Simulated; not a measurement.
## NaI: what the settings do to the optical spectrum

How far do the settings move the optical read-outs of NaI?

Calculated with an electronic-structure code; DFT, PBE, plane-wave PAW, default files, scalar-relativistic, independent-particle optical response without local fields.

In doubt: masses and optical values from hybrid runs of this build are listed as unsure, which bears on optical spectra.

**1. The starting structure**

The structure is cubic, space group Fm-3m (No. 225). The conventional cell has a = 6.473 Å, b = 6.473 Å, c = 6.473 Å, α = 90.00°, β = 90.00°, γ = 90.00°. I has 6 Na at 3.24 Å nearest. Na has 6 I at 3.24 Å nearest. Farther neighbours and most contacts between anions are not listed.

**2. Spectrum**

The spectrum is a sum over vertical transitions between filled and empty bands at the fixed density, so many empty bands are needed.

input.yaml reads:

```yaml
crystal:
  lattice:
    - [0.0, 3.2364, 3.2364]
    - [3.2364, 0.0, 3.2364]
    - [3.2364, 3.2364, 0.0]
  atoms:
    - { symbol: I, position: [0.5, 0.5, 0.5] }
    - { symbol: Na, position: [0.0, 0.0, 0.0] }
kpoints:
  mp_grid: { grid: [6, 6, 6] }
scf:
  occupations: { method: fixed }
hamiltonian:
  xc: pbe
  pseudopotentials: { kind: paw }
output:
  optics:
    e_range: [0, 20]
    de: 0.05
    sigma: 0.1
    nscf_kmesh: { grid: [8, 8, 8] }
    bands: { spectra_wanted_up_to: 20 }
```

Started as:

```sh
$ dft run input.yaml --threads 4 --pin off --max-ram 8192MiB --backend cpu --events-out ev --progress --plain --runs-dir out
```

Numbers of over 12 decimals in the logs are rounded to 6 here.

What it wrote:

```text
[...]
Crystal: 2 atoms, lattice volume = 67.798 Å³
Basis set: ecut = 420 eV, 1363 PW (Γ)
Bands: 17, of which v1, the nominal top of the filled ones, is band 13 counted from 1 (12 counted from 0)
[...]
Space group: Fm-3m (ITA 225), of the structure as read, at distance tolerance 4.1e-5 Å
k-points: 16 of 216
[...]
preconditioner: auto → none  [insulator: Δε(μ)=3.642 eV  Ē_g=10.593 eV  n_scr=14 (ndim 8)  ℏωp=12.8 eV  f_vac=0.068  ε∞_Penn≈2.4]
[...]
SCF 1 converged in 12 iterations: F = -9001.882578 eV  dr2 = 4.04e-12
[...]
SCF converged after 12 iterations
Free energy (F): -9001.882578 eV
[...]
Fermi energy:    3.033317 eV
[...]
(head of the table of spectra)
# eps_inf(xx yy zz) = 3.774462 3.774462 3.774462
# eps_inf_bands = all
# eps_inf_summed_bands(xx yy zz) = 3.739736 3.739736 3.739736
# eps_inf_completed(xx yy zz) = 3.774462 3.774462 3.774462
# k_sum = mesh_cells
# eps2_relative_error = 0.0011
# eps_inf_relative_error = 0.0038
# f_sum_n_eff(xx yy zz) = 15.736219 15.736219 15.736219 of n_electrons = 26.000000
# f_sum_n_eff_momentum_only(xx yy zz) = 8.286078 8.286078 8.286078
# n_bands = 43
# n_bands_set_by = photon_energy
# valid_up_to_ev = 29.099656
# evaluated_top_ev = 83.000000
# all_electron_strengths = true
# band_completion = completed
# lanczos_steps = 6
# wanted_up_to_ev = 20.000000
# change_inside_cells = 0.0002 (estimated)
```

Wall time 6.1 s (4 threads of Arm Neoverse V2, shared host); peak memory 0.68 GiB.

This step gave:

```
electronic dielectric constant ε∞, mean over x, y and z (by symmetry where fewer were run)                                                          : 3.774
absorption onset, first axis (α over 10⁴ cm⁻¹, or the direct gap if that lies higher)                                                               : 3.649 eV
main peak of Im epsilon, first axis                                                                                                                 : 6.025 eV
centre of weight of the strongest loss peak in the window                                                                                           : 15.03 eV
photocurrent from vertical transitions in a film 500 nm thick on a perfect mirror (two passes), AM1.5G, no front reflection, all carriers collected : 0.2111 mA/cm²
least direct gap on the mesh                                                                                                                        : 3.644 eV
bands summed                                                                                                                                        : 43
spectra valid up to                                                                                                                                 : 29.10 eV
program's estimate of the k-sum error in Im epsilon                                                                                                 : 0.11 %
electrons in the f-sum                                                                                                                              : 15.74
```

The Im ε, any direction has structure finer than the step of the table below, so its rows give means over 1 eV, whole bins alone (the curve runs from 0 to 20 eV). Peaks (eV: height): 6.0: 8.56, 7.4: 7.47.

The Im ε, any direction by photon energy; means over each step:

photon energy (eV), Im ε, any direction and a bar:
```
        3       0.00 
        4       0.55 ##
        5       2.13 #########
        6       7.34 ##############################
        7       6.07 #########################
        8       5.57 #######################
        9       3.24 #############
       10       1.72 #######
       11       0.86 ####
       12       0.69 ###
       13       0.59 ##
       14       0.54 ##
       15       0.63 ###
       16       0.42 ##
       17       0.33 #
       18       0.23 #
       19       0.15 #
```

**3. Base functional on a coarse mesh, 6×6×6**

A hybrid is affordable only on a coarse mesh and without interpolation, so the base functional is run as a yardstick in that way too.

input.yaml, the sections that differ from step 2:

```yaml
kpoints:
  mp_grid: { grid: [5, 5, 5] }
scf:
  occupations: { method: fixed }
  n_extra_bands: 12
output:
  optics:
    e_range: [0, 12]
    de: 0.05
    sigma: 0.2
    nscf_kmesh: { grid: [6, 6, 6] }
    kdotp_interpolation: "off"
    bands: scf
# crystal, hamiltonian: as in step 2
```

What it wrote:

```text
[...]
Crystal: 2 atoms, lattice volume = 67.798 Å³
Basis set: ecut = 420 eV, 1363 PW (Γ)
Bands: 25, of which v1, the nominal top of the filled ones, is band 13 counted from 1 (12 counted from 0)
[...]
k-points: 10 of 125
[...]
SCF 1 converged in 12 iterations: F = -9001.881872 eV  dr2 = 3.86e-13
[...]
SCF converged after 12 iterations
Free energy (F): -9001.881872 eV
[...]
Fermi energy:    3.034076 eV
[...]
(head of the table of spectra)
# eps_inf(xx yy zz) = 3.695035 3.695035 3.695035
# eps_inf_bands = summed_by_request
# eps_inf_summed_bands(xx yy zz) = 3.695035 3.695035 3.695035
# k_sum = mesh_points (output.optics.kdotp_interpolation: off)
# eps_inf_relative_error = 0.0097
# f_sum_n_eff(xx yy zz) = 9.097474 9.097474 9.097474 of n_electrons = 26.000000
# f_sum_n_eff_momentum_only(xx yy zz) = 7.022221 7.022221 7.022221
# n_bands = 25
# valid_up_to_ev = 15.216459
# evaluated_top_ev = 72.950000
# all_electron_strengths = true
```

Run time: 1.3 s. Hardware: 4 threads; peak memory 0.29 GiB.

Numbers from this step:

* electronic dielectric constant ε∞, mean over x, y and z (by symmetry where fewer were run): 3.695
* bands summed: 25
* spectra valid up to: 15.22 eV
* electrons in the f-sum: 9.097

The sum runs over mesh points 0.28 Å⁻¹ apart with no interpolation, so peaks are partly noise of the mesh and static values carry its error.

The runs together. Table of Im ε by photon energy; read off at these points:

| photon energy (eV) | base run | base functional on a coarse mesh, 6×6×6 |
| --- | --- | --- |
| 3.00 | 0 | 2.0e-5 |
| 3.50 | 0.00313 | 0.372 |
| 4.00 | 0.612 | 0.0281 |
| 4.50 | 0.964 | 2.18 |
| 5.00 | 1.45 | 1.46 |
| 5.50 | 5.94 | 5.04 |
| 6.00 | 8.56 | 9.77 |
| 6.50 | 6.24 | 4.18 |
| 7.00 | 5.75 | 5.27 |
| 7.25 | 6.77 | 9.26 |
| 7.40 | 7.47 | 8.36 |
| 7.50 | 7.22 | 8.37 |
| 8.00 | 5.32 | 3.76 |
| 8.50 | 4.62 | 3.77 |
| 9.00 | 3.10 | 3.43 |
| 9.50 | 2.12 | 2.30 |
| 10.00 | 1.71 | 1.41 |
| 10.50 | 1.12 | 1.67 |
| 11.00 | 0.863 | 0.634 |
| 11.50 | 0.850 | 0.885 |
| 12.00 | 0.658 | 0.581 |
| 12.50 | 0.637 | - |
| 13.00 | 0.549 | - |
| 13.50 | 0.571 | - |
| 14.00 | 0.526 | - |
| 14.50 | 0.511 | - |
| 15.00 | 0.631 | - |
| 15.50 | 0.546 | - |
| 16.00 | 0.405 | - |
| 16.50 | 0.346 | - |
| 17.00 | 0.334 | - |
| 17.50 | 0.298 | - |
| 18.00 | 0.229 | - |
| 18.50 | 0.177 | - |
| 19.00 | 0.145 | - |
| 19.50 | 0.142 | - |
| 20.00 | 0.145 | - |

ε∞ goes from 3.77 to 3.70 and the least direct gap stays at 3.64 eV, in 21 % of the base run's time. The lines are 0.2 eV wide here and 0.1 eV there, which moves peaks by itself. This run lacks the estimate for the higher bands; the summed bands alone gave 3.74 in the other.

**4. Hybrid HSE06**

With a share of exact exchange the empty bands move up; the electron-hole attraction is still left out at this level.

This step: DFT, HSE06, plane-wave PAW, default files, scalar-relativistic, independent-particle optical response without local fields.

input.yaml, as its differences from that of step 3:

```diff
@@ -14,3 +14,3 @@
 hamiltonian:
-  xc: pbe
+  xc: hse06
   pseudopotentials: { kind: paw }
@@ -22,3 +22,2 @@
     nscf_kmesh: { grid: [6, 6, 6] }
-    kdotp_interpolation: "off"
     bands: scf
```

What it wrote:

```text
[...]
Crystal: 2 atoms, lattice volume = 67.798 Å³
Basis set: ecut = 420 eV, 1363 PW (Γ)
Bands: 25, of which v1, the nominal top of the filled ones, is band 13 counted from 1 (12 counted from 0)
[...]
k-points: 10 of 125
[...]
SCF 3 converged in 6 iterations: F = -9006.883550 eV  dr2 = 6.28e-13
[...]
SCF 4 converged in 2 iterations: F = -9006.883550 eV  dr2 = 5.31e-12
[...]
Free energy (F): -9006.883550 eV
[...]
Fermi energy:    2.333855 eV
[...]
(head of the table of spectra)
# eps_inf(xx yy zz) = 3.199598 3.199598 3.199598
# eps_inf_bands = summed_by_request
# eps_inf_summed_bands(xx yy zz) = 3.199598 3.199598 3.199598
# k_sum = mesh_points (a hybrid's exchange is known at the k-points alone)
# f_sum_n_eff(xx yy zz) = 9.978158 9.978158 9.978158 of n_electrons = 26.000000
# f_sum_n_eff_momentum_only(xx yy zz) = 6.225663 6.225663 6.225663
# n_bands = 25
# valid_up_to_ev = 10.943594
# loss_band_truncation_warned_of = loss_summed_bands_xx loss_summed_bands_yy loss_summed_bands_zz
# evaluated_top_ev = 78.800000
# all_electron_strengths = true
```

Elapsed: 4.2 min, on 4 threads; peak memory 1.3 GiB.

Read-outs, printed or worked out from the files:

- electronic dielectric constant ε∞, mean over x, y and z (by symmetry where fewer were run): 3.200
- least direct gap on the mesh: 4.674 eV
- spectra valid up to: 10.94 eV
- electrons in the f-sum: 9.978

The sum runs over mesh points 0.28 Å⁻¹ apart with no interpolation, so peaks are partly noise of the mesh and static values carry its error.

The runs together. The Im ε by photon energy; read off at these points:

```
photon energy (eV)  yardstick  hybrid HSE06
              3.00     2.0e-5             0
              3.50      0.372             0
              4.00     0.0281             0
              4.50       2.18         0.222
              5.00       1.46        0.0336
              5.50       5.04          1.66
              6.00       9.77          1.21
              6.50       4.18          3.56
              7.00       5.27          9.29
              7.10       7.33          9.85
              7.25       9.26          6.94
              7.50       8.37          3.49
              8.00       3.76          4.38
              8.25       4.81          8.38
              8.30       4.76          8.62
              8.50       3.77          7.38
              9.00       3.43          4.62
              9.50       2.30          3.86
             10.00       1.41          4.10
             10.50       1.67          1.91
             11.00      0.634             -
             11.50      0.885             -
             12.00      0.581             -
```

Against “base functional on a coarse mesh, 6×6×6”: ε∞ goes from 3.70 to 3.20 and the least direct gap goes from 3.64 to 4.67 eV, at 201 times that run's time.

**5. Functional LDA**

Another local or semilocal functional on the same cell shows how much of the result is the choice of functional.

This step: DFT, LDA, plane-wave PAW, default files, scalar-relativistic, independent-particle optical response without local fields.

input.yaml reads:

```yaml
crystal:
  lattice:
    - [0.0, 3.2364, 3.2364]
    - [3.2364, 0.0, 3.2364]
    - [3.2364, 3.2364, 0.0]
  atoms:
    - { symbol: I, position: [0.5, 0.5, 0.5] }
    - { symbol: Na, position: [0.0, 0.0, 0.0] }
kpoints:
  mp_grid: { grid: [6, 6, 6] }
scf:
  occupations: { method: fixed }
hamiltonian:
  xc: lda
  pseudopotentials: { kind: paw }
output:
  optics:
    e_range: [0, 20]
    de: 0.05
    sigma: 0.1
    nscf_kmesh: { grid: [8, 8, 8] }
    bands: { spectra_wanted_up_to: 20 }
```

What it wrote:

```text
[...]
Crystal: 2 atoms, lattice volume = 67.798 Å³
Basis set: ecut = 420 eV, 1363 PW (Γ)
Bands: 17, of which v1, the nominal top of the filled ones, is band 13 counted from 1 (12 counted from 0)
[...]
k-points: 16 of 216
[...]
SCF 1 converged in 9 iterations: F = -8824.974394 eV  dr2 = 2.03e-13
[...]
SCF converged after 9 iterations
Free energy (F): -8824.974394 eV
[...]
Fermi energy:    2.774461 eV
[...]
(head of the table of spectra)
# eps_inf(xx yy zz) = 3.943878 3.943878 3.943878
# eps_inf_bands = all
# eps_inf_summed_bands(xx yy zz) = 3.909034 3.909034 3.909034
# eps_inf_completed(xx yy zz) = 3.943878 3.943878 3.943878
# k_sum = mesh_cells
# eps2_relative_error = 0.0011
# eps_inf_relative_error = 0.0038
# f_sum_n_eff(xx yy zz) = 15.800070 15.800070 15.800070 of n_electrons = 26.000000
# f_sum_n_eff_momentum_only(xx yy zz) = 8.311479 8.311479 8.311479
# n_bands = 43
# n_bands_set_by = photon_energy
# valid_up_to_ev = 28.913205
# evaluated_top_ev = 82.100000
# all_electron_strengths = true
# band_completion = completed
# lanczos_steps = 6
# wanted_up_to_ev = 20.000000
# change_inside_cells = 0.0002 (estimated)
```

Elapsed: 6.2 s, on 4 threads; peak memory 0.67 GiB; 22 s of CPU time.

Read-outs, printed or worked out from the files:

| Item | Value |
| --- | --- |
| electronic dielectric constant ε∞, mean over x, y and z (by symmetry where fewer were run) | 3.944 |
| absorption onset, first axis (α over 10⁴ cm⁻¹, or the direct gap if that lies higher) | 3.338 eV |
| main peak of Im epsilon, first axis | 5.814 eV |
| centre of weight of the strongest loss peak in the window | 14.79 eV |
| photocurrent from vertical transitions in a film 500 nm thick on a perfect mirror (two passes), AM1.5G, no front reflection, all carriers collected | 0.6865 mA/cm² |
| least direct gap on the mesh | 3.333 eV |
| bands summed | 43 |
| spectra valid up to | 28.91 eV |
| electrons in the f-sum | 15.80 |

The Im ε has structure finer than the step of the table below, so its rows give means over 0.5 eV, whole bins alone (the curve runs from 0 to 20 eV). Peaks (eV: height): base run 6.05: 8.56, 7.40: 7.47; functional LDA 5.80: 8.68, 7.25: 7.61.

The runs together. Im ε against photon energy; means over each step:

```csv
photon energy (eV),base run,functional LDA
2.5,0,0
3.0,0,0.00174
3.5,0.0585,0.406
4.0,0.596,0.883
4.5,0.968,1.27
5.0,1.54,3.03
5.5,5.53,7.41
6.0,8.08,7.47
6.5,6.06,5.34
7.0,5.73,6.65
7.5,6.72,6.12
8.0,5.47,5.39
8.5,4.66,4.14
9.0,3.20,2.85
9.5,2.22,1.98
10.0,1.74,1.55
10.5,1.16,0.999
11.0,0.839,0.763
11.5,0.770,0.732
12.0,0.671,0.633
12.5,0.634,0.565
13.0,0.569,0.548
13.5,0.594,0.594
14.0,0.537,0.514
14.5,0.569,0.552
15.0,0.658,0.661
15.5,0.533,0.558
16.0,0.413,0.422
16.5,0.355,0.361
17.0,0.330,0.327
17.5,0.295,0.286
18.0,0.228,0.218
18.5,0.175,0.179
19.0,0.148,0.156
19.5,0.143,0.149
```

ε∞ goes from 3.77 to 3.94, the least direct gap goes from 3.64 to 3.33 eV, the onset goes from 3.65 to 3.34 eV and the main peak goes from 6.03 to 5.81 eV, at about the same cost.

[end of part 1 of 2]

[Logs are printed without paths, hosts, clocks, repeated set-up lines and the standing remarks that a program may print on its own settings, such as how far it seeks lower states.]

[Hosts, paths, dates, database ids (printed as entryN), source tags and the programs' standing remarks are cut or masked in the printed files.]
